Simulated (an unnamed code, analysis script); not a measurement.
# Easy axis and orbital moments of NiSF

Which way do the moments of NiSF point, and how firm is the answer?

Calculated with the unnamed code; PBE with U = 3 eV on Ni d (ortho-atomic projectors), PAW set soft_1.

**1. Starting point**

Symmetry: Pmmn, No. 59, orthorhombic system. Conventional cell: a = 3.122 Å, b = 4.193 Å, c = 7.402 Å, α = 90.00°, β = 90.00°, γ = 90.00°. Nearest to Ni lie 4 S at 2.11 to 2.13 Å and 2 F at 2.22 Å. Nearest to S lie 4 Ni at 2.11 to 2.13 Å. F has 2 Ni at 2.22 Å nearest. Invented: CrSBr (Pmmn) with Ni for Cr, F for Br. Farther neighbours and most contacts between anions are not listed.

The cell was made by swapping elements in a known structure type, so the compound is hypothetical in this form.

The cell of this run holds 6 atoms, 2 of them with a starting moment; values «a cell» refer to the cell of the run in question.

**2. The collinear state**

The work starts on two spin channels, which tell the size of the moments.

Input file input.yaml:

```yaml
crystal:
  lattice:
    - [3.121949, 0.0, 0.0]
    - [0.0, 4.193341, 0.0]
    - [0.0, 0.0, 7.401806]
  atoms:
    - { symbol: Ni, position: [0.5, 0.0, 0.8787434], spin: 2.0 }
    - { symbol: Ni, position: [0.0, 0.5, 0.1212566], spin: 2.0 }
    - { symbol: S, position: [0.5, 0.5, 0.92950143] }
    - { symbol: S, position: [0.0, 0.0, 0.07049857] }
    - { symbol: F, position: [0.0, 0.0, 0.66595786] }
    - { symbol: F, position: [0.5, 0.5, 0.33404214] }
magnetization:
  spin_polarized: true
kpoints:
  mp_grid: { grid: [5, 4, 2] }
hamiltonian:
  xc: pbe
  hubbard:
    projectors: ortho-atomic
    sites: [{ species: Ni, l: d, u_eff: 3.0 }]
  pseudopotentials: { kind: paw, paw: { folder: soft_1 } }
scf:
  occupations: { method: fermi_dirac, width: 0.05 }
  max_iter: 120
  convergence: { dr2_threshold: 1.0e-08 }
output:
  write_density: true
  write_potential: true
  elf: true
  volumetric_format: npy
```

The run is started by

```
$ dft run input.yaml --threads 4 --pin off --max-ram 8192MiB --backend cpu --events-out ev --progress --plain --runs-dir out
```

Numbers of over 12 decimals in the logs are rounded to 6 here.

The program printed:

```text
Engine: dft, aarch64-unknown-linux-gnu
Pseudopotentials: kind: paw
Pseudopotential: Ni, paw, valence charge 18, recommended cutoff 420 eV (normal), soft_1/Ni.paw
Pseudopotential: S, paw, valence charge 6, recommended cutoff 420 eV (normal), soft_1/S.paw
Pseudopotential: F, paw, valence charge 7, recommended cutoff 420 eV (normal), soft_1/F.paw
Functional definition: PBE
  parameter kappa = 0.804
  parameter beta = 0.066725
  exchange = pbe_x(kappa = kappa, mu = beta*pi^2/3)
  correlation = pbe_c(beta = beta)
Crystal: 6 atoms, lattice volume = 96.900 Å³
Basis set: ecut = 420 eV, 1877 PW (Γ)
Bands: 40, of which v1, the nominal top of the filled ones, is band 31 counted from 1 (30 counted from 0)
Symmetry: 8 space group operations
Space group: Pmmn (ITA 59), of the structure as read, at distance tolerance 4.6e-5 Å
Magnetic group: BNS 59.405 (UNI 503), of the structure as read, at distance tolerance 4.6e-5 Å
k-points: 18 of 40
Non-local potential: Ni, projectors of the file, l = 0: 3, l = 1: 2, l = 2: 3, l = 3: 1
Non-local potential: S, projectors of the file, l = 0: 2, l = 1: 2, l = 2: 1
Non-local potential: F, projectors of the file, l = 0: 2, l = 1: 2, l = 2: 1
PAW form: soft (Blöchl's): semilocal exchange-correlation on the pseudo side does not see the compensation charge
PAW one-centre angular grid: Ni, 590 points (default); XC on 64 Gauss nodes
PAW one-centre angular grid: S, 110 points (default); XC on 64 Gauss nodes
PAW one-centre angular grid: F, 110 points (default); XC on 64 Gauss nodes
Initial density: superposition of atomic densities (chi_scale 0.1, normalization cell, long waves kept whole (reshape's long-wave potential 3.16 eV rms))
Starting moments: Σ|m| = 4 μB on 2 of 6 sites
Initial wavefunctions: pseudopotential atomic-orbital guess
Functional: x = pbe(κ = 0.804, μ = 0.219515), c = pbe(β = 0.066725)
SCF iter   1: F=—  HF=-15173.955564 eV  |F-HF|=—  |Δ(HF+E_count)|=         —  Δρ=4.42e-1 (↑2.83e-1 ↓4.42e-1)  dr2=7.63e2  dr2_m=1.53e1  M=0.587 μB ∫|m|=0.587 μB  β_m=0.30  ethr=3.10e-3  ⟨swp⟩=12.1  Hψ=8961  notcnv=0
preconditioner: auto → none  [metal: Δε(μ)=0.017 eV  Ē_g=15.212 eV  σ=0.050 eV  W_gap=0.08  n_scr=24 (ndim 8)  ℏωp=25.6 eV  f_vac=0.241  D(μ)=5.37/eV (n_scr^D=56)  sad-step TF]
SCF iter   2: F=—  HF=-15102.981498 eV  |F-HF|=—  |Δ(HF+E_count)|=    7.10e1  Δρ=1.25e-1 (↑1.25e-1 ↓9.68e-2)  dr2=2.26e1  dr2_m=1.99e0  M=1.373 μB ∫|m|=1.555 μB  β_m=0.30  ethr=3.10e-3  ⟨swp⟩=4.9  Hψ=4936  notcnv=0  defer=53
SCF iter   3: F=—  HF=-15095.942755 eV  |F-HF|=—  |Δ(HF+E_count)|=    7.04e0  Δρ=7.22e-2 (↑7.22e-2 ↓5.76e-2)  dr2=6.39e0  dr2_m=1.36e0  M=1.192 μB ∫|m|=1.404 μB  β_m=0.30  ethr=3.10e-3  ⟨swp⟩=4.2  Hψ=3961  notcnv=0  defer=78
SCF iter   4: F=—  HF=-15094.996762 eV  |F-HF|=—  |Δ(HF+E_count)|=   9.46e-1  Δρ=6.03e-2 (↑6.03e-2 ↓1.89e-2)  dr2=2.25e0  dr2_m=7.79e-1  M=1.028 μB ∫|m|=1.363 μB  β_m=0.30  ethr=3.10e-3  ⟨swp⟩=3.6  Hψ=3019  notcnv=0  defer=89
SCF iter   5: F=—  HF=-15095.098333 eV  |F-HF|=—  |Δ(HF+E_count)|=   1.02e-1  Δρ=2.99e-2 (↑2.99e-2 ↓2.44e-2)  dr2=5.91e-1  dr2_m=5.26e-1  M=1.009 μB ∫|m|=1.287 μB  β_m=0.30  ethr=3.10e-3  ⟨swp⟩=2.2  Hψ=2162  notcnv=0  defer=89
SCF iter   6: F=—  HF=-15095.284880 eV  |F-HF|=—  |Δ(HF+E_count)|=   1.87e-1  Δρ=2.20e-2 (↑2.20e-2 ↓1.57e-2)  dr2=6.99e-2  dr2_m=2.84e-1  M=1.006 μB ∫|m|=1.258 μB  β_m=0.30  ethr=9.53e-4  ⟨swp⟩=3.4  Hψ=2701  notcnv=0  defer=81
SCF iter   7: F=—  HF=-15095.395385 eV  |F-HF|=—  |Δ(HF+E_count)|=   1.11e-1  Δρ=1.96e-2 (↑1.96e-2 ↓7.64e-3)  dr2=1.51e-1  dr2_m=1.59e-1  M=1.002 μB ∫|m|=1.261 μB  β_m=0.30  ethr=1.13e-4  ⟨swp⟩=3.2  Hψ=2447  notcnv=0  defer=81
Mixer restart at iter 7: flushing history
spin-set hold released at iteration 7 (site moments contracting): the magnetisation degrees of freedom join the quasi-Newton model from the next iteration; the mixer history was flushed
SCF iter   8: F=—  HF=-15095.438495 eV  |F-HF|=—  |Δ(HF+E_count)|=   4.31e-2  Δρ=1.93e-2 (↑5.30e-3 ↓1.93e-2)  dr2=2.24e-1  dr2_m=1.14e-1  M=1.000 μB ∫|m|=1.211 μB  β_m=0.32  ethr=1.13e-4  ⟨swp⟩=3.7  Hψ=2852  notcnv=0  defer=80
SCF iter   9: F=—  HF=-15095.471235 eV  |F-HF|=—  |Δ(HF+E_count)|=   3.27e-2  Δρ=1.87e-2 (↑1.87e-2 ↓5.90e-3)  dr2=4.28e-1  dr2_m=5.47e-2  M=1.001 μB ∫|m|=1.245 μB  β_m=0.11  ethr=1.13e-4  ⟨swp⟩=3.4  Hψ=3077  notcnv=0  defer=80
[...]
SCF 1 converged in 18 iterations: F = -15095.451811 eV  dr2 = 6.54e-9
  greatest PAW one-centre occupation: 1.001 electrons in one spin orbital (limit 2), on the Ni atom at site 1 (counted from 0), in its partial waves of l = 1
Symmetry: 1 space group operations
k-points: 22 of 40 (time reversal used)
[...]
preconditioner: auto → none  [metal: Δε(μ)=0.009 eV  Ē_g=15.218 eV  σ=0.050 eV  W_gap=0.05  n_scr=24 (ndim 8)  ℏωp=25.6 eV  f_vac=0.241  D(μ)=5.68/eV (n_scr^D=60)  sad-step TF]
[...]
SCF iter  14: F=—  HF=-15095.451456 eV  |F-HF|=—  |Δ(HF+E_count)|=   2.92e-4  Δρ=5.78e-4 (↑5.78e-4 ↓4.21e-4)  dr2=3.25e-5  dr2_m=2.10e-4  M=0.999 μB ∫|m|=1.184 μB  β_m=0.20  ethr=1.54e-7  ⟨swp⟩=2.0  Hψ=2725  notcnv=0  defer=90
SCF iter  15: F=—  HF=-15095.451791 eV  |F-HF|=—  |Δ(HF+E_count)|=   3.35e-4  Δρ=2.38e-4 (↑2.15e-4 ↓2.38e-4)  dr2=7.93e-5  dr2_m=2.31e-5  M=0.999 μB ∫|m|=1.181 μB  β_m=0.21  ethr=5.24e-8  ⟨swp⟩=2.6  Hψ=3436  notcnv=0  defer=90
SCF iter  16: F=—  HF=-15095.451800 eV  |F-HF|=—  |Δ(HF+E_count)|=   8.34e-6  Δρ=1.54e-4 (↑1.54e-4 ↓9.67e-5)  dr2=1.71e-5  dr2_m=6.54e-6  M=0.999 μB ∫|m|=1.181 μB  β_m=0.27  ethr=5.24e-8  ⟨swp⟩=2.0  Hψ=2684  notcnv=0  defer=90
SCF iter  17: F=—  HF=-15095.451806 eV  |F-HF|=—  |Δ(HF+E_count)|=   5.99e-6  Δρ=1.21e-4 (↑1.21e-4 ↓6.59e-5)  dr2=1.25e-5  dr2_m=2.53e-6  M=0.999 μB ∫|m|=1.181 μB  β_m=0.40  ethr=2.75e-8  ⟨swp⟩=2.6  Hψ=2626  notcnv=0  defer=90
SCF iter  18: F=—  HF=-15095.451811 eV  |F-HF|=—  |Δ(HF+E_count)|=   5.81e-6  Δρ=4.41e-5 (↑4.41e-5 ↓3.96e-5)  dr2=4.01e-6  dr2_m=1.18e-7  M=0.999 μB ∫|m|=1.180 μB  β_m=0.55  ethr=2.02e-8  ⟨swp⟩=2.3  Hψ=2587  notcnv=0  defer=90
SCF iter  19: F=—  HF=-15095.451811 eV  |F-HF|=—  |Δ(HF+E_count)|=   8.07e-8  Δρ=1.96e-5 (↑1.96e-5 ↓1.84e-5)  dr2=1.56e-6  dr2_m=3.87e-8  M=0.999 μB ∫|m|=1.180 μB  β_m=0.44  ethr=6.47e-9  ⟨swp⟩=1.2  Hψ=1787  notcnv=0  defer=90
SCF iter  20: F=—  HF=-15095.451811 eV  |F-HF|=—  |Δ(HF+E_count)|=   1.95e-7  Δρ=1.49e-5 (↑1.29e-5 ↓1.49e-5)  dr2=5.77e-7  dr2_m=1.29e-8  M=0.999 μB ∫|m|=1.180 μB  β_m=0.37  ethr=2.52e-9  ⟨swp⟩=2.4  Hψ=2363  notcnv=0  defer=90
SCF iter  21: F=—  HF=-15095.451811 eV  |F-HF|=—  |Δ(HF+E_count)|=   2.52e-8  Δρ=7.50e-6 (↑7.50e-6 ↓6.19e-6)  dr2=1.84e-7  dr2_m=3.83e-9  M=0.999 μB ∫|m|=1.180 μB  β_m=0.28  ethr=9.31e-10  ⟨swp⟩=2.4  Hψ=2225  notcnv=0  defer=90
SCF iter  22: F=—  HF=-15095.451811 eV  |F-HF|=—  |Δ(HF+E_count)|=   2.03e-8  Δρ=3.48e-6 (↑3.48e-6 ↓2.58e-6)  dr2=1.47e-8  dr2_m=4.37e-9  M=0.999 μB ∫|m|=1.180 μB  β_m=0.31  ethr=2.98e-10  ⟨swp⟩=1.4  Hψ=1857  notcnv=0  defer=90
SCF iter  23: F=-15095.451811 eV  HF=-15095.451811 eV  |F-HF|=1.39e-9  |Δ(HF+E_count)|=   1.08e-9  Δρ=1.77e-6 (↑1.75e-6 ↓1.77e-6)  dr2=1.10e-9  dr2_m=2.40e-9  M=0.999 μB ∫|m|=1.180 μB  ethr=1.61e-11  ⟨swp⟩=11.8  Hψ=6275  notcnv=0
SCF 2 converged in 23 iterations: F = -15095.451811 eV  dr2 = 1.10e-9
an SCF from ferromagnetic starting moments (2.00, 2.00, 0.00, 0.00, 0.00, 0.00 Bohr magnetons, atom by atom) closed no lower than the state that the run had reached (-0.00 meV in free energy), which stands; the SCF set out from the atoms and, under a Hubbard term, can stand on another filling of the shells than the run's state, so that by this SCF it is not known whether that order lies lower
SCF converged after 18 iterations
Magnetization: 0.9993 μB (31.4996 up, 30.5004 down)
Absolute magnetization: 1.1777 μB (∫|ρ↑−ρ↓|, with the PAW one-centre terms)
Spin contamination: 0.0489 ħ² per cell (⟨S²⟩ above its minimum at these occupations)
Per-site moments (μB) at R_I (Å): [(0.403324, 0.870282), (0.403324, 0.870282), (-0.00800339, 0.870282), (-0.00800339, 0.870282), (0.093113, 0.914714), (0.093113, 0.914714)]
Free energy (F): -15095.451811 eV
Harris-Foulkes:  -15095.451811 eV  (|F-HF|=4.27e-9)
Internal energy: -15095.427385 eV  (E = F + TS)
E sigma→0 (E₀):  -15095.439598 eV
Entropy (-TS):   -0.024426 eV (-4.071 meV/atom)
Fermi energy:    5.003089 eV
--- Per-component energies (eV) ---
  E_band       = -1145.882138
  E_kinetic    = 1287.542436
  E_local      = -13077.057932  (includes V_loc(G=0)·N_el)
  E_nonlocal   = 9.460204
  E_hartree    = 6334.573298
  E_xc         = -558.015643
  E_vxc        = -654.818562  (∫ρ·V_xc dr)
  E_hubbard    = 2.744864  (on-site DFT+U / exact-exchange correction)
  E_vhub       = -20.707938  (the Hubbard potential's part of the band-sum identity)
  E_paw        = -4938.393787  (= ΣΔE_a)
  E_vpaw       = -1359.440088  (= ΣTr[D̂ρ^β])
  E_aug_tail   = 0.003227  (compensation charges beyond the density's cutoff)
  E_ewald      = -4156.284052
  E_smearing   = -0.024426  (= −TS)
  E_closure    = -0.000000  (closes the sum)
  Σ components = -15095.451811   (vs F -15095.451811, Δ=0.00e0)
--- Band table (eV; the first three rows and the last of 36) ---
  k-point 0 ↑: bands = [... 27 lower, 3.4295, 3.7017, 3.7309, 4.1799, 4.2943, 5.0976, 6.4816, 9.9429, ... 5 higher]
  k-point 1 ↑: bands = [... 27 lower, 3.3866, 3.5135, 3.8360, 4.2469, 4.2773, 5.1103, 6.4792, 9.9527, ... 5 higher]
  k-point 2 ↑: bands = [... 27 lower, 3.3903, 3.4773, 3.4830, 4.9724, 5.3466, 6.3707, 6.4432, 10.5353, ... 5 higher]
  k-point 17 ↓: bands = [... 27 lower, 2.7986, 3.4886, 3.4886, 5.7778, 5.7778, 7.0005, 7.0005, 12.6578, ... 5 higher]
Occupation matrices written to <dir>
```

It took 14 s on 4 threads of Arm Neoverse V2, shared host; peak memory 0.5 GiB.

Spin moment in the atom's sphere by atom:

| atom | spin moment in the atom's sphere (μB) |
| --- | --- |
| Ni1 | 0.403 |
| Ni2 | 0.403 |
| S3 | -0.008 |
| S4 | -0.008 |
| F5 | 0.093 |
| F6 | 0.093 |

Tables count atoms from 1; parts of the log count from 0.

The run ends ferromagnetic, with a net moment of 0.999 μB a cell. Only this order was typed. The moments fell far under the 2 μB typed, which may or may not be the compound's spin state.

Spin density in the ac plane at fractional y = 0.000, with atoms of Ni and S and F within 0.2 Å of it.

Ten even steps from '0' (0.0 e/Å³) to '9' (1.7 e/Å³), each cell a mean:
```
0000000000000000
0000002444200000
0000002797200000
0000002454200000
0000001101100000
0000000000000000
2100000000000001
2100000000000001
1100000000000001
0000000000000000
0000000000000000
0000000000000000
0000000000000000
0000000000000000
0000000000000000
0000000000000000
0000000000000000
0000000000000000
0000000000000000
0000000000000000
0000000000000000
0000000000000000
0000000000000000
0000000000000000
```
Columns run along a (3.1 Å), rows up along c (7.4 Å). Atoms in or near the plane, at fractional coordinates: Ni at (0.50, 0.88), S at (0.00, 0.07), F at (0.00, 0.67).

Valence density in the ac plane at fractional y = 0.000, with atoms of Ni and S and F within 0.2 Å of it. It is the smooth field of the valence electrons, not physical close to the nuclei.

Ten steps, logarithmic in the rise over the least value, from '_' (0 e/Å³) to '@' (58 e/Å³), each cell a mean:
```
::::::....::::--==--::::....::::
..........--++##%%##++--........
______..::==##@@@@@@##==::..____
________..--++##%%##++--..______
________....--==++==--....______
::::::....__..........__....::::
++==--::..______________..::--==
****++--..______________..--++**
**++==::..______________..::==++
----::..__________________..::--
....__________________________..
________________________________
________________________________
________________________________
________________________________
________________________________
________________________________
________________________________
..______________________________
::......__________________......
::::::....______________....::::
....::::....__________....::::..
....::::::....______....::::::..
::::::::::..............::::::::
```
Columns run along a (3.1 Å), rows up along c (7.4 Å). Atoms in or near the plane, at fractional coordinates: Ni at (0.50, 0.88), S at (0.00, 0.07), F at (0.00, 0.67).

ELF in the ac plane at fractional y = 0.000, with atoms of Ni and S and F within 0.2 Å of it. It is the smooth field of the valence electrons, not physical close to the nuclei.

Ten even steps from '_' (0.00) to '@' (0.97), each cell a mean:
```
%%%%%%##==::..::--::..::==##%%%%
****++--::::==######==::::--++**
::::::..::--##@@@@@@##--::..::::
......__..::++%%%%%%++::..__....
----::..____..--==--..____..::--
####**++::..__......__..::++**##
########++::__________::++######
++**##%%##==..______..==##%%##**
**##%%%%##==..______..==##%%%%##
%%%%%%##++--..______..--++##%%%%
******==--..__________..--==****
------::..______________..::----
________________________________
________________________________
________________________________
________________________________
::::..______________________..::
****++==::..__________..::==++**
%%%%%%##++--..______..--++##%%%%
@@@@%%%%##++::______::++##%%%%@@
++**##%%##**--..__..--**##%%##**
____--**####==::..::==####**--__
____==##%%##==::::::==##%%##==__
==++##%%%%++--::::::--++%%%%##++
```
Columns run along a (3.1 Å), rows up along c (7.4 Å). Atoms in or near the plane, at fractional coordinates: Ni at (0.50, 0.88), S at (0.00, 0.07), F at (0.00, 0.67).

**3. Denser mesh**

Levels at the Fermi energy are partly filled, so moments and energy differences can hang on the k-mesh, and the state is solved again on a denser one.

input.yaml, the sections that differ from step 2:

```yaml
crystal:
  lattice:
    - [3.121949, 0.0, 0.0]
    - [0.0, 4.193341, 0.0]
    - [0.0, 0.0, 7.401806]
  atoms:
    - { symbol: Ni, position: [0.5, 0.0, 0.8787434], spin: 0.4 }
    - { symbol: Ni, position: [0.0, 0.5, 0.1212566], spin: 0.4 }
    - { symbol: S, position: [0.5, 0.5, 0.92950143] }
    - { symbol: S, position: [0.0, 0.0, 0.07049857] }
    - { symbol: F, position: [0.0, 0.0, 0.66595786] }
    - { symbol: F, position: [0.5, 0.5, 0.33404214] }
kpoints:
  mp_grid: { grid: [12, 9, 5] }
basis:
  ecutwfc: 420.0
checkpoint:
  read: start
  write: ck
  compress: false
  write_wavefunctions: false
  write_every: 100000
# magnetization, hamiltonian, scf: as in step 2
# output: removed
```

The program printed:

```text
[...]
Per-site moments (μB) at R_I (Å): [(0.438920, 0.870282), (0.438920, 0.870282), (-0.00567926, 0.870282), (-0.00567926, 0.870282), (0.085128, 0.914714), (0.085128, 0.914714)]
Free energy (F): -15095.430254 eV
[...]
Internal energy: -15095.406811 eV  (E = F + TS)
E sigma→0 (E₀):  -15095.418532 eV
Entropy (-TS):   -0.023443 eV (-3.907 meV/atom)
Fermi energy:    4.970931 eV
[...]
Occupation matrices written to <dir>
[key lines of the parts left out:]
SCF converged after 13 iterations
Magnetization: 1.0623 μB (31.5311 up, 30.4689 down)
```

Run time: 13 s. Hardware: 4 threads; peak memory 0.85 GiB; 49 s of CPU time.

Spin moment in the atom's sphere by atom:

| atom | spin moment in the atom's sphere (μB) |
| --- | --- |
| Ni1 | 0.439 |
| Ni2 | 0.439 |
| S3 | -0.006 |
| S4 | -0.006 |
| F5 | 0.085 |
| F6 | 0.085 |

The run ends ferromagnetic, with a net moment of 1.06 μB a cell, against 0.999 μB on the first mesh.

The folder named start holds the saved collinear state.

[end of part 1 of 3]

[Logs and program files are shortened in this print: banners, set-up blocks, solver, clock and traceback lines can be left out without a mark of their own.]

[Logs are printed without paths, hosts, clocks, repeated set-up lines and the standing remarks that a program may print on its own settings, such as how far it seeks lower states.]

[Hosts, paths, dates, database ids (printed as entryN), source tags and the programs' standing remarks are cut or masked in the printed files.]
